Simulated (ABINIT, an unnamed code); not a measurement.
# How the form of the self-energy moves the gap of AlHO2 (Pnnm), part 2 of 2

Wanted: the gap of AlHO2 (Pnnm) under several approximations.

ABINIT 10.8.3; LDA and many-body steps on it, plane waves. Known limits of the many-body steps: not at the basis limit; coarse k mesh.

So far. Step 5 (G0W0, Engel-Farid plasmon pole): Against G0W0 in ABINIT (2×2×4 mesh, 53 bands, screening to 114.3 eV, Godby-Needs plasmon pole), the gap moves by −0.045 eV. Step 6 (G0W0, von der Linden-Horsch plasmon pole): Against G0W0 in ABINIT (2×2×4 mesh, 53 bands, screening to 114.3 eV, Godby-Needs plasmon pole), the gap moves by +0.045 eV.

## 7. One-shot Hartree-Fock

This step: one-shot Hartree-Fock on LDA, plane waves, norm-conserving pseudopotentials.

File run.abi:

```
acell 3*1.0 Angstrom
rprim 
  4.186247000000 0.000000000000 0.000000000000
  0.000000000000 4.734166000000 0.000000000000
  0.000000000000 0.000000000000 2.862746000000
ntypat 3
znucl 13 1 8
natom 8
typat 1 1 2 2 3 3 3 3
xred 
  0.500000000000 0.500000000000 0.500000000000
  0.000000000000 -0.000000000000 0.000000000000
  0.500000000000 -0.000000000000 0.500000000000
  0.000000000000 0.500000000000 0.000000000000
  0.739083000000 0.145168000000 0.500000000000
  0.260917000000 0.854832000000 0.500000000000
  0.760917000000 0.645168000000 0.000000000000
  0.239083000000 0.354832000000 0.000000000000
pp_dirpath "pseudos"
pseudos "Al.upf, H.upf, O.upf"
ecut 36
ngkpt 2 2 4
nshiftk 1
shiftk 0 0 0
kptopt 1
chksymbreak 0
istwfk *1
occopt 1
irdwfk 1
optdriver 4
nband 20
gwcalctyp 5
ecutsigx 36
symsigma 1
nkptgw 1
kptgw 
  0.0000000000 0.0000000000 0.0000000000
bdgw 
  15 18
ixc_sigma 40
fftgw 31
indata_prefix "in"
outdata_prefix "out"
tmpdata_prefix "tmp"
```

Started as:

```
> OMP_NUM_THREADS=1 mpirun -n 4 abinit run.abi > log
```

The program printed:

```text
.Version 10.8.3 of ABINIT. v10.8.2 released Aug 2026.

 Symmetries : space group Pn n m (# 58); Bravais oP (primitive ortho.)
[... echo of the input left out ...]
== DATASET  1 ==================================================================
-   mpi_nproc: 4, omp_nthreads: 1 (-1 if OMP is not activated)

--- !DatasetInfo
iteration_state: {dtset: 1, }
dimensions: {natom: 8, nkpt: 12, mband: 20, nsppol: 1, nspinor: 1, nspden: 1, mpw: 3976, }
cutoff_energies: {ecut:  36.0, pawecutdg:  -1.0, }
[...]
16   4.444 -20.694 -25.955   0.000   1.000   0.000 -25.955  -5.261  -0.817
       17  10.344 -14.137  -8.926   0.000   1.000   0.000  -8.926   5.211  15.555
       18  13.181 -10.275  -4.623   0.000   1.000   0.000  -4.623   5.652  18.833

== END DATASET(S) ==============================================================
================================================================================

 -outvars: echo values of variables after computation  --------
           etotal      0.0000000000E+00
            nband          20
             nkpt          12
          spgroup          58
 [... the other variables as echoed above ...]

 Calculation completed.
```

Numbers from this step:

| Item | Value |
| --- | --- |
| quasiparticle gap on the points computed | 16.37 eV |
| starting gap on the mesh | 5.900 eV |
| k of the valence top | 0, 0, 0 |
| k of the conduction bottom | 0, 0, 0 |
| least direct quasiparticle gap on the computed points | 16.37 eV |

Against G0W0 in ABINIT (2×2×4 mesh, 53 bands, screening to 114.3 eV, Godby-Needs plasmon pole), the gap moves by +8.065 eV.

## 8. Screening, 2×2×4 mesh, 53 bands, screening to 114.3 eV

This step: RPA screening on LDA, plane waves, norm-conserving pseudopotentials.

run.abi, as its differences from that of step 7:

```diff
@@ -29,14 +29,14 @@
 irdwfk 1
-optdriver 4
-nband 20
-gwcalctyp 5
-ecutsigx 36
-symsigma 1
-nkptgw 1
-kptgw 
-  0.0000000000 0.0000000000 0.0000000000
-bdgw 
-  15 18
-ixc_sigma 40
-fftgw 31
+optdriver 3
+nband 53
+ecuteps 4.2
+inclvkb 2
+awtr 1
+symchi 1
+gwcalctyp 2
+nfreqre 16
+freqremax 40 eV
+nfreqim 8
+spmeth 1
+nomegasf 120
 indata_prefix "in"
```

The program printed:

```text
.Version 10.8.3 of ABINIT. v10.8.2 released Aug 2026.

 Symmetries : space group Pn n m (# 58); Bravais oP (primitive ortho.)
[... echo of the input left out ...]
== DATASET  1 ==================================================================
-   mpi_nproc: 4, omp_nthreads: 1 (-1 if OMP is not activated)

--- !DatasetInfo
iteration_state: {dtset: 1, }
dimensions: {natom: 8, nkpt: 12, mband: 53, nsppol: 1, nspinor: 1, nspden: 1, mpw: 3976, }
cutoff_energies: {ecut:  36.0, pawecutdg:  -1.0, }
electrons: {nelect:   3.20000000E+01, charge:   0.00000000E+00, occopt:   1.00000000E+00, tsmear:   1.00000000E-02, }

 SCREENING: Calculation of the susceptibility and dielectric matrices

 Based on a program developped by R.W. Godby, V. Olevano, G. Onida, and L. Reining.
 Incorporated in ABINIT by V. Olevano, G.-M. Rignanese, and M. Torrent.
.Using double precision arithmetic ; gwpc =  8

[... cell and pseudopotentials left out ...]
--------------------------------------------------------------------------------

 ==== K-mesh for the wavefunctions ====
 Number of points in the irreducible wedge :    12
[... list of points left out ...]
 Together with  8 symmetry operations and time-reversal symmetry
 yields    16 points in the full Brillouin Zone.

 ==== Q-mesh for the screening function ====
 Number of points in the irreducible wedge :    12
[... list of points left out ...]
 Together with  8 symmetry operations and time-reversal symmetry
 yields    16 points in the full Brillouin Zone.

 setmesh: FFT mesh size selected  =    30x   36x   20
          total number of points  =        21600

 vcoul_init : cutoff-mode = AUXILIARY_FUNCTION
 q-points for optical limit:   1
     1)      0.000010    0.000020    0.000030

- screening: taking advantage of time-reversal symmetry
- Maximum band index for partially occupied states nbvw = 16
- Remaining bands to be divided among processors   nbcw = 37
- Number of bands treated by each node ~9

 Number of electrons calculated from density =   32.0000; Expected =   32.0000
 average of density, n =  0.083580
 r_s =    1.4188
 omega_plasma =   27.8873 [eV]

 calculating chi0 at frequencies [eV] :
  1    0.000000E+00    0.000000E+00
  2    2.666667E+00    0.000000E+00
  3    5.333333E+00    0.000000E+00
[...]
23    0.000000E+00    7.102414E+01
 24    0.000000E+00    1.000028E+02

--------------------------------------------------------------------------------
  q-point number  1        q = ( 0.000000, 0.000000, 0.000000) [r.l.u.]
--------------------------------------------------------------------------------
[... chi0 elements left out ...]
  [... further frequencies ...]

 No. of calculated frequencies >  15, stop printing
 For q-point:  0.000010 0.000020 0.000030
  dielectric constant =   3.0640
  dielectric constant without local fields =   3.2699

  Average fulfillment of the sum rule on Im[epsilon] for q-point    1 :     39.00  [%]
[... wings left out ...]
  q-point number  2        q = ( 0.500000, 0.000000, 0.000000) [r.l.u.]
--------------------------------------------------------------------------------
[... chi0 elements left out ...]
  [... further frequencies ...]

 No. of calculated frequencies >  15, stop printing
  Average fulfillment of the sum rule on Im[epsilon] for q-point    2 :     51.30  [%]

 [... 10 further q-points ...]
```

This step gave:

- ε∞ with local fields, on this mesh, along the program's q direction: 3.064
- the same without local fields: 3.270
- plasma frequency: 27.89 eV
- plane waves in the screening matrix: 163

## 9. G0W0, contour deformation

This step: G0W0 on LDA, plane waves, norm-conserving pseudopotentials.

run.abi, as its differences from that of step 8:

```diff
@@ -29,14 +29,14 @@
 irdwfk 1
-optdriver 3
+optdriver 4
 nband 53
+gwcalctyp 2
+ecutsigx 36
+symsigma 1
+nkptgw 1
+kptgw 
+  0.0000000000 0.0000000000 0.0000000000
+bdgw 
+  15 18
 ecuteps 4.2
-inclvkb 2
-awtr 1
-symchi 1
-gwcalctyp 2
-nfreqre 16
-freqremax 40 eV
-nfreqim 8
-spmeth 1
-nomegasf 120
+irdscr 1
 indata_prefix "in"
```

The program printed:

```text
.Version 10.8.3 of ABINIT. v10.8.2 released Aug 2026.

 Symmetries : space group Pn n m (# 58); Bravais oP (primitive ortho.)
[... echo of the input left out ...]
== DATASET  1 ==================================================================
-   mpi_nproc: 4, omp_nthreads: 1 (-1 if OMP is not activated)

--- !DatasetInfo
iteration_state: {dtset: 1, }
dimensions: {natom: 8, nkpt: 12, mband: 53, nsppol: 1, nspinor: 1, nspden: 1, mpw: 3976, }
cutoff_energies: {ecut:  36.0, pawecutdg:  -1.0, }
[...]
16   4.444 -20.694 -25.955   4.497   0.815  -0.227 -21.316  -0.622   3.822
[...]
18  13.181 -10.275  -4.623  -3.392   0.868  -0.152  -8.314   1.961  15.142
       18   0.000   0.000   0.000  -0.000   0.000   0.000  -0.000  -0.000  -0.000

== END DATASET(S) ==============================================================
================================================================================

 -outvars: echo values of variables after computation  --------
           etotal      0.0000000000E+00
            nband          53
             nkpt          12
          spgroup          58
 [... the other variables as echoed above ...]

 Calculation completed.
```

Numbers from this step:

* G0W0 gap on the points computed: 8.322 eV
* starting gap on the mesh: 5.900 eV
* k of the valence top: 0, 0, 0
* k of the conduction bottom: 0, 0, 0
* least direct G0W0 gap on the computed points: 8.322 eV

Against G0W0 in ABINIT (2×2×4 mesh, 53 bands, screening to 114.3 eV, Godby-Needs plasmon pole), the gap moves by +0.015 eV.

## 10. Side by side

```csv
run,mesh,bands,screening cutoff (eV),DFT gap (eV),gap on the mesh (eV),direct (eV),ε∞ used
"G0W0, Godby-Needs plasmon pole",2×2×4,53,114.3,5.900,8.307,8.307,3.06
"G0W0, Engel-Farid plasmon pole",2×2×4,53,114.3,5.900,8.262,8.262,3.06
"G0W0, von der Linden-Horsch plasmon pole",2×2×4,53,114.3,5.900,8.352,8.352,3.06
one-shot Hartree-Fock,2×2×4,-,-,5.900,16.372,16.372,-
"G0W0, contour deformation",2×2×4,53,114.3,5.900,8.322,8.322,3.06
```

## 11. What came out

```
G0W0, Godby-Needs plasmon pole           : 8.307 eV
G0W0, Engel-Farid plasmon pole           : 8.262 eV
G0W0, von der Linden-Horsch plasmon pole : 8.352 eV
one-shot Hartree-Fock                    : 16.372 eV
G0W0, contour deformation                : 8.322 eV
known limits                             : not at the basis limit; coarse k mesh
```

**Reading.** G0W0, Engel-Farid plasmon pole: −0.045 eV against G0W0, Godby-Needs plasmon pole. G0W0, von der Linden-Horsch plasmon pole: +0.045 eV against G0W0, Godby-Needs plasmon pole. One-shot Hartree-Fock: +8.065 eV against G0W0, Godby-Needs plasmon pole. G0W0, contour deformation: +0.015 eV against G0W0, Godby-Needs plasmon pole. Bare exchange alone opens the gap to 16.37 eV; against G0W0, correlation takes back 8.06 eV. Bands and cutoff are finite, so the gap is not at the basis limit. The miss can reach some tenths of an eV and take either sign; the mesh is an error of its own. In the G0W0 runs levels were corrected at 1 k point alone, so a gap called «on the mesh» is the least over those, and an edge elsewhere would be missed. The 2×2×4 mesh is coarse for this cell, which bears on the long-range parts of exchange and screening.

[Paths, hosts, dates, memory and timing lines, banners, echoed tables and standing remarks are left out of the program output.]

[Logs are printed without paths, hosts, clocks, repeated set-up lines and the standing remarks that a program may print on its own settings, such as how far it seeks lower states.]

[Runs of the session that timed out or met a known fault of the program may be left out.]

[Hosts, paths, dates, database ids (printed as entryN), source tags and the programs' standing remarks are cut or masked in the printed files.]

[G0W0 gaps are taken among the corrected bands and points alone; a level outside them can change the order at an edge.]

[Where the unnamed code stands beside ABINIT at settings called matched, ABINIT's density can come from a denser mesh and the files from another edition; pairs whose starting gaps differed by over 0.03 eV were left out, so agreement reads better than it is.]
